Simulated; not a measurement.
# Cost against accuracy in the optics of NbVTe2N2 (model structure)

Settings are changed, step by step, from a base run on NbVTe2N2 (model structure). The cell was made here by substitution or stacking, whether or not such a phase is known.

Program: an electronic-structure code. Level of theory: DFT, PBE+U, plane-wave PAW, default files, scalar-relativistic, independent-particle optical response without local fields. Results are calculated unless marked as measured.

This is a report of a sequence of runs, with most program output left out.

**1. The starting structure**

The cell holds 6 atoms: 2 Te, 1 Nb, 1 V and 2 N. Its edges and angles: a = 3.537 Å, b = 3.537 Å, c = 35.155 Å, α = 90.0°, β = 90.0°, γ = 90.0°. The Nb of the upper face replaced by V in a single layer of NbTeN. Vacuum lies along c. The height across the vacuum is the one that the program set for its solve, not the one typed.

**2. Relaxation**

The structure was built or cut out here, so it is relaxed before any spectrum is computed.

This step: DFT, PBE+U, plane-wave PAW, default files, scalar-relativistic, relaxation.

Contents of input.yaml:

```yaml
crystal:
  lattice:
    - [3.53670691, 0.0, 0.0]
    - [0.0, 3.53670691, 0.0]
    - [0.0, 0.0, 21.753876]
  atoms:
    - { symbol: Te, position: [0.0, 0.0, 0.36950561] }
    - { symbol: Te, position: [0.5, 0.5, 0.63049439] }
    - { symbol: Nb, position: [0.5, 0.5, 0.45047567] }
    - { symbol: V, position: [0.0, 0.0, 0.54952433], spin: 2.0 }
    - { symbol: "N", position: [0.5, 0.0, 0.5] }
    - { symbol: "N", position: [0.0, 0.5, 0.5] }
  periodic: [true, true, false]
magnetization:
  spin_polarized: true
kpoints:
  mp_grid: { grid: [8, 8, 1] }
scf:
  occupations: { method: fermi_dirac, width: 0.05 }
hamiltonian:
  xc: pbe
  pseudopotentials: { kind: paw }
  hubbard: [{ species: V, l: d, u_eff: 3.25 }]
output:
  forces: true
  stress: true
relax:
  f_tol: 0.02
  max_steps: 50
  cell: {}
```

On the command line:

```
dft run input.yaml --threads 4 --pin off --max-ram 8192MiB --backend cpu --events-out ev --progress --plain --runs-dir out
```

Run time: 2.5 min. Hardware: 4 threads of Arm Neoverse V2, shared host; peak memory 1.3 GiB.

With the open boundary the program solves in a cell lengthened to 35.2 Å along the normal; volumes below are of that cell.

Step by step:

```tsv
step	energy less that of the first step (eV)	largest force component (eV/Å)	volume (Å³)
1	0.0000	2.2916	439.73
2	-0.2986	0.6431	438.07
3	-0.3273	0.3342	436.37
4	-0.3321	0.0241	436.90
5	-0.3321	0.0054	437.07
6*	-0.3313	0.0052	437.07
6*	-0.3313	0.0052	437.07
```

Relaxation steps marked * repeat the geometry before them on a plane-wave basis chosen anew for their cell, so energy and pressure can jump there.

Forces are held to the 8 operations that the run works with; a distortion that breaks them can't arise in this run.

```tsv
cell as run	before	after	change
a (Å)	3.537	3.526	-0.3 %
b (Å)	3.537	3.526	-0.3 %
```

The atoms that moved most (Å, along periodic axes as changes of fractional coordinates times the final cell, across vacuum about the mean position):

```tsv
atom	dx	dy	dz	length
Te2	0.000	0.000	0.232	0.232
Te1	0.000	0.000	-0.177	0.177
Nb3	0.000	0.000	0.088	0.088
V4	0.000	0.000	-0.086	0.086
N5	0.000	0.000	-0.028	0.028
N6	0.000	0.000	-0.028	0.028
```

The relaxed structure:

```
Te Nb V N
1.0
     3.52601    0.00000    0.00000
     0.00000    3.52601    0.00000
     0.00000    0.00000   35.15504
Te Nb V N
2 1 1 2
Cartesian
  0.0000 0.0000 7.8614
  1.7630 1.7630 13.9474
  1.7630 1.7630 9.8872
  0.0000 0.0000 11.8688
  1.7630 0.0000 10.8485
  0.0000 1.7630 10.8485
```

The relaxation ends with a largest force component of 0.0052 eV/Å.

**3. Spectrum**

The spectrum is a sum over vertical transitions between filled and empty bands at the fixed density, so many empty bands are needed.

This step: DFT, PBE+U, plane-wave PAW, default files, scalar-relativistic, independent-particle optical response without local fields.

Contents of input.yaml:

```yaml
crystal:
  lattice:
    - [3.5260141547, 0.0, 0.0]
    - [0.0, 3.5260141547, 0.0]
    - [0.0, 0.0, 35.155035115]
  atoms:
    - { symbol: Te, position: [0.0, 0.0, 0.223620469] }
    - { symbol: Te, position: [0.5, 0.5, 0.3967386719] }
    - { symbol: Nb, position: [0.5, 0.5, 0.2812456934] }
    - { symbol: V, position: [0.0, 0.0, 0.3376124329], spin: 2.0 }
    - { symbol: "N", position: [0.5, 0.0, 0.3085888179] }
    - { symbol: "N", position: [0.0, 0.5, 0.3085888179] }
  periodic: [true, true, false]
magnetization:
  spin_polarized: true
kpoints:
  mp_grid: { grid: [10, 10, 1] }
scf:
  occupations: { method: fermi_dirac, width: 0.1 }
hamiltonian:
  xc: pbe
  pseudopotentials: { kind: paw }
  hubbard: [{ species: V, l: d, u_eff: 3.25 }]
output:
  optics:
    e_range: [0, 12]
    de: 0.05
    sigma: 0.1
    drude_damping: 0.05
    nscf_kmesh: { grid: [14, 14, 1] }
    bands: { spectra_wanted_up_to: 12 }
```

Elapsed: 8.8 min, on 4 threads; peak memory 4.3 GiB.

This step gave:

| Property | Result |
| --- | --- |
| magnetization | 1.774 μB |
| absolute magnetization | 2.491 μB |
| site moments | -1.72e-4, -0.1354, 0.07238, 1.506, -0.07819, -0.07819 μB |
| strongest absorbance peak | 4.124 eV |
| peak absorbance | 19.24 % |
| bands summed | 116 |
| spectra valid up to | 20.60 eV |
| program's estimate of the k-sum error in Im epsilon | 0.1 % |
| electrons in the f-sum | 40.36 |

Absorbance of the free sheet, E ∥ x or y against photon energy; read off at these points:

```tsv
photon energy (eV)	absorbance of the free sheet, E ∥ x or y (%)
0.500	5.46
0.750	3.35
1.000	4.09
1.250	8.10
1.500	8.02
1.750	8.96
2.000	8.05
2.250	9.90
2.500	10.3
2.750	14.8
3.000	16.7
3.050	16.8
3.250	14.6
3.500	15.2
3.750	16.5
4.000	17.8
4.100	19.2
4.250	18.2
4.500	16.4
4.750	14.7
5.000	12.4
5.250	11.4
5.500	12.8
5.750	12.1
6.000	13.7
6.250	14.1
6.500	12.6
6.750	14.2
7.000	14.5
7.250	15.7
7.350	16.1
7.500	15.2
7.750	14.9
8.000	15.6
8.150	16.5
8.250	15.9
8.500	14.3
8.750	13.0
9.000	14.7
9.100	15.3
9.250	13.5
9.500	9.95
9.750	9.41
10.000	9.17
10.250	8.38
10.500	7.37
10.750	6.93
11.000	6.62
11.250	6.79
11.500	7.01
11.750	7.15
12.000	7.32
```

The most distinct maxima of the absorbance of the free sheet, E ∥ x or y lie at 3.05, 4.10, 6.30, 8.15 and 9.10 eV, the highest at 4.1 eV.

**4. Functional PBEsol**

Another local or semilocal functional on the same cell shows how much of the result is the choice of functional.

This step: DFT, PBEsol+U, plane-wave PAW, default files, scalar-relativistic, independent-particle optical response without local fields.

input.yaml, as its differences from that of step 3:

```diff
@@ -20,3 +20,3 @@
 hamiltonian:
-  xc: pbe
+  xc: pbesol
   pseudopotentials: { kind: paw }
```

Elapsed: 8 min, on 4 threads; peak memory 4.3 GiB; 29 min of CPU time.

Read-outs, printed or worked out from the files:

```
magnetization                                       : 1.752 μB
absolute magnetization                              : 2.515 μB
site moments                                        : 0.001590, -0.1425, 0.07477, 1.493, -0.08474, -0.08474 μB
strongest absorbance peak                           : 4.156 eV
peak absorbance                                     : 19.18 %
spectra valid up to                                 : 20.56 eV
program's estimate of the k-sum error in Im epsilon : 0.11 %
electrons in the f-sum                              : 40.47
```

The absorbance of the free sheet has structure finer than the step of the table below, so its rows give means over 0.5 eV, whole bins alone (the curve runs from 0.3 to 12 eV). Peaks (eV: height): base run 3.05: 16.8, 4.10: 19.2, 6.30: 14.4, 8.15: 16.5, 9.10: 15.3; functional PBEsol 4.15: 19.2, 6.30: 14.6, 7.30: 16.1, 8.20: 16.8, 9.10: 14.8.

The runs together. The absorbance of the free sheet by photon energy; means over each step:

```tsv
photon energy (eV)	base run (%)	functional PBEsol (%)
1.0	4.61	5.36
1.5	8.51	9.52
2.0	8.57	9.10
2.5	11.4	11.7
3.0	15.5	15.7
3.5	15.5	15.5
4.0	17.8	17.6
4.5	16.5	17.0
5.0	12.7	12.6
5.5	12.4	12.1
6.0	13.2	13.4
6.5	13.5	13.4
7.0	14.7	14.9
7.5	15.5	15.5
8.0	15.4	15.5
8.5	14.3	14.4
9.0	14.2	13.9
9.5	10.5	10.8
10.0	9.05	9.05
10.5	7.54	7.56
11.0	6.74	6.74
11.5	6.99	6.92
```

The strongest peak goes from 4.12 to 4.16 eV, at about the same cost.

**5. One more variant**

In this try the input is made faulty on purpose, to show what that does.

This step: DFT, PBE+U, plane-wave PAW, default files, scalar-relativistic, independent-particle optical response without local fields.

input.yaml, as its differences from that of step 4:

```diff
@@ -19,4 +19,5 @@
   occupations: { method: fermi_dirac, width: 0.1 }
+  max_iter: 60
 hamiltonian:
-  xc: pbesol
+  xc: pbe
   pseudopotentials: { kind: paw }
@@ -31 +32,2 @@
     bands: { spectra_wanted_up_to: 12 }
+    scissors: -12.0
```

Run time: 5.2 min. Hardware: 4 threads; peak memory 5.2 GiB.

The run was cut off at the time limit after its SCF cycle had converged; no result of it is taken.

The fault put into the input: a negative scissors shift larger than the direct gap (output.optics.scissors = -12.0).

The cure is to go back to the base run's input.

**6. Functional r2SCAN**

The geometry of step 3 again, with the functional and the cutoff changed.

One rung up from the GGA: a meta-GGA.

This step: DFT, r2SCAN+U, plane-wave PAW, default files, scalar-relativistic, independent-particle optical response without local fields.

input.yaml, as its differences from that of step 5:

```diff
@@ -19,5 +19,4 @@
   occupations: { method: fermi_dirac, width: 0.1 }
-  max_iter: 60
 hamiltonian:
-  xc: pbe
+  xc: r2scan
   pseudopotentials: { kind: paw }
@@ -32,2 +31 @@
     bands: { spectra_wanted_up_to: 12 }
-    scissors: -12.0
```

Total energies of two functionals don't compare. The cutoff isn't typed and follows the default for these files.

Elapsed: 14 min, on 4 threads; peak memory 6 GiB.

This step gave:

* magnetization: 1.860 μB
* absolute magnetization: 2.523 μB
* site moments: -0.001920, -0.1108, 0.06630, 1.591, -0.08035, -0.08035 μB
* strongest absorbance peak: 4.466 eV
* peak absorbance: 19.51 %
* bands summed: 113
* spectra valid up to: 20.99 eV
* electrons in the f-sum: 41.40

The runs together. Absorbance of the free sheet against photon energy; read off at these points:

```tsv
photon energy (eV)	base run (%)	functional r2SCAN (%)
0.500	5.46	5.17
0.750	3.35	2.84
1.000	4.09	2.61
1.250	8.10	3.36
1.500	8.02	4.48
1.750	8.96	5.39
2.000	8.05	6.72
2.250	9.90	8.92
2.500	10.3	6.99
2.750	14.8	10.1
3.000	16.7	14.3
3.050	16.8	14.7
3.250	14.6	13.6
3.500	15.2	15.8
3.750	16.5	14.3
4.000	17.8	15.5
4.100	19.2	16.4
4.250	18.2	17.2
4.450	16.9	19.5
4.500	16.4	19.4
4.750	14.7	16.0
5.000	12.4	15.4
5.250	11.4	12.7
5.500	12.8	12.2
5.750	12.1	12.1
6.000	13.7	13.6
6.250	14.1	14.1
6.500	12.6	12.8
6.750	14.2	13.5
7.000	14.5	14.8
7.250	15.7	14.3
7.350	16.1	13.9
7.500	15.2	13.3
7.750	14.9	15.6
7.950	15.0	17.5
8.000	15.6	17.3
8.150	16.5	15.1
8.250	15.9	14.4
8.500	14.3	16.9
8.750	13.0	15.5
9.000	14.7	13.9
9.100	15.3	13.3
9.250	13.5	13.1
9.500	9.95	13.5
9.750	9.41	13.8
10.000	9.17	12.2
10.250	8.38	9.86
10.500	7.37	9.16
10.750	6.93	8.97
11.000	6.62	8.38
11.250	6.79	7.40
11.500	7.01	7.07
11.750	7.15	7.03
12.000	7.32	7.08
```

The strongest peak goes from 4.12 to 4.47 eV, at 1.6 times the base run's time.

**7. Sum at the mesh points, 14×14×1**

Without k·p interpolation the sum runs over the mesh points alone, as most programs do it; it is cheaper and noisier.

This step: DFT, PBE+U, plane-wave PAW, default files, scalar-relativistic, independent-particle optical response without local fields.

input.yaml, as its differences from that of step 6:

```diff
@@ -20,3 +20,3 @@
 hamiltonian:
-  xc: r2scan
+  xc: pbe
   pseudopotentials: { kind: paw }
@@ -30,2 +30,3 @@
     nscf_kmesh: { grid: [14, 14, 1] }
+    kdotp_interpolation: "off"
     bands: { spectra_wanted_up_to: 12 }
```

Run time: 4.6 min. Hardware: 4 threads; peak memory 4.3 GiB; 18 min of CPU time.

Numbers from this step:

```
magnetization          : 1.774 μB
absolute magnetization : 2.491 μB
site moments           : -1.72e-4, -0.1354, 0.07238, 1.506, -0.07819, -0.07819 μB
bands summed           : 116
spectra valid up to    : 20.69 eV
electrons in the f-sum : 40.26
```

The sum runs over mesh points 0.13 Å⁻¹ apart with no interpolation, so peaks are partly noise of the mesh, and the Drude plasma energy, a sum over the Fermi surface, isn't converged.

The absorbance of the free sheet has structure finer than the step of the table below, so its rows give means over 0.25 eV, whole bins alone (the curve runs from 0.3 to 12 eV). Peaks (eV: height): base run 3.050: 16.8, 4.100: 19.2, 6.300: 14.4, 8.150: 16.5, 9.100: 15.3; sum at the mesh points, 14×14×1 1.250: 9.07, 1.950: 10.7, 3.000: 17.9, 4.100: 19.5, 7.350: 16.9, 9.100: 15.9, 11.750: 9.51.

The runs together. Table of absorbance of the free sheet by photon energy; means over each step:

```tsv
photon energy (eV)	base run (%)	sum at the mesh points, 14×14×1 (%)
0.50	5.75	4.98
0.75	3.48	2.93
1.00	4.22	4.45
1.25	7.59	7.70
1.50	8.27	6.70
1.75	8.97	8.65
2.00	8.24	9.18
2.25	9.57	8.84
2.50	10.8	11.4
2.75	14.3	14.0
3.00	16.1	16.7
3.25	15.0	14.2
3.50	15.4	15.9
3.75	16.4	16.1
4.00	17.9	18.3
4.25	18.3	17.5
4.50	16.5	17.0
4.75	14.7	14.7
5.00	12.6	12.0
5.25	11.6	12.0
5.50	12.7	12.9
5.75	12.3	12.0
6.00	13.4	13.6
6.25	14.1	14.0
6.50	13.0	13.0
6.75	14.0	13.8
7.00	14.6	14.3
7.25	15.7	16.3
7.50	15.4	15.7
7.75	14.8	14.6
8.00	15.5	15.2
8.25	15.8	15.3
8.50	14.3	14.0
8.75	13.2	12.8
9.00	14.5	14.6
9.25	13.5	14.0
9.50	10.1	11.8
9.75	9.41	10.1
10.00	9.13	9.04
10.25	8.32	7.81
10.50	7.46	6.76
10.75	6.99	6.55
11.00	6.68	5.53
11.25	6.80	5.85
11.50	7.01	7.26
11.75	7.15	8.79
```

**8. Results**

| Item | Value |
| --- | --- |
| strongest absorbance peak | 4.12 eV |
| peak absorbance | 19.2 % |

In the base run the highest peak of the absorbance, the carriers’ rise at the lowest energies apart, is 19.2 % of normally incident light, at 4.12 eV (E ∥ x, up to 12 eV). The carriers' damping of 0.05 eV is typed, not computed; it shapes the response at the lowest energies. Spin-orbit coupling is left out although heavy atoms are present. The magnetic state comes from one start and need not be the lowest. In the base run the cell is 35.2 Å high, and the in-plane polarisability is (ε − 1) times that height over 4π; a run in another cell uses its own height. The Fermi-Dirac width of 0.1 eV acts as an electron temperature of 1200 K in the carriers' term. Besides steps told in other documents, this task had 1 step that ran out of time; those not told in a step above aren't shown.

[Logs are printed without paths, hosts, clocks, repeated set-up lines and the standing remarks that a program may print on its own settings, such as how far it seeks lower states.]

[Hosts, paths, dates, database ids (printed as entryN), source tags and the programs' standing remarks are cut or masked in the printed files.]
